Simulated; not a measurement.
Records of electronic-structure calculations. Some values are withheld and marked by numbers in brackets.

```json
{"subject": "Bands by layer and vacuum level of monolayer Bi2Se3, strain -4 %", "lattice_ang": [[3.9773, 0.0, 0.0], [-1.9886, 3.4444, 0.0], [0.0, 0.0, 21.9662]], "atoms": [["Se", 0.3333, 0.6667, 0.6626], ["Bi", 0.0, 0.0, 0.5887], ["Se", 0.6667, 0.3333, 0.5], ["Bi", 0.3333, 0.6667, 0.4113], ["Se", 0.0, 0.0, 0.3374]], "method": "DFT, PBEsol, plane-wave PAW, scalar-relativistic; PAW set soft_1", "program": "unnamed code", "settings_of_one_run": "cutoff 420 eV, 12×12×1 k-mesh, Fermi-Dirac occupations, smearing width 0.02 eV, photon energies (21.2, 40.8, 600, 1486.7, 8047.8) eV, gaussian fwhm 0.35 eV, lorentzian fwhm at zero 0.1 eV, lorentzian slope 0.08 eV per eV, sample temperature 20 K, light unpolarised, analyser angle 60 deg from the beam (unpolarised) or the polarisation (linear), emission gaussian fwhm 0.2 eV, DOS method Gaussian, spectral half width 0.08 eV, supercell matrix ([1, 0, 0], [0, 1, 0], [0, 0, 1]), paw, PAW set soft 1", "cost": "2 runs, 19 s in all on 4 threads of Arm Neoverse V1, shared host (the runs of this entry)", "notes": "At 1486.7 eV the valence spectrum has its highest listed peaks within 13 eV at 1.0 eV (Se 4p), 2.4 eV (Se 4p), 9.9 eV (mixed, Bi 6s leading) and 12.3 eV (Se 4s), and the deeper Bi 5d line at 22.6 eV is higher still (without the spin–orbit splitting that a measurement shows). Spin–orbit coupling is left out, which matters for the heavy atoms here. The affinity uses the Kohn–Sham gap, which is too small, so the true affinity is lower and the true ionisation potential usually higher.", "results": {"ionisation_potential": "5.70 eV", "electron_affinity_kohn_sham": "[1]"}}
```

Q: Give the missing entries.

[1] electron affinity (Kohn–Sham) (Bi2Se3): 4.66 eV. The valence top of monolayer Bi2Se3, strain -4 % lies 5.70 eV below the vacuum and the lowest empty level 4.66 eV.

[Logs are printed without paths, hosts, clocks, repeated set-up lines and the standing remarks that a program may print on its own settings, such as how far it seeks lower states.]

[Hosts, paths, dates, database ids (printed as entryN), source tags and the programs' standing remarks are cut or masked in the printed files.]

[Maps of the electrostatic potential energy from the program leave out the sawtooth potential of an applied field or a dipole correction, so their vacuum need not be flat; work functions include it.]
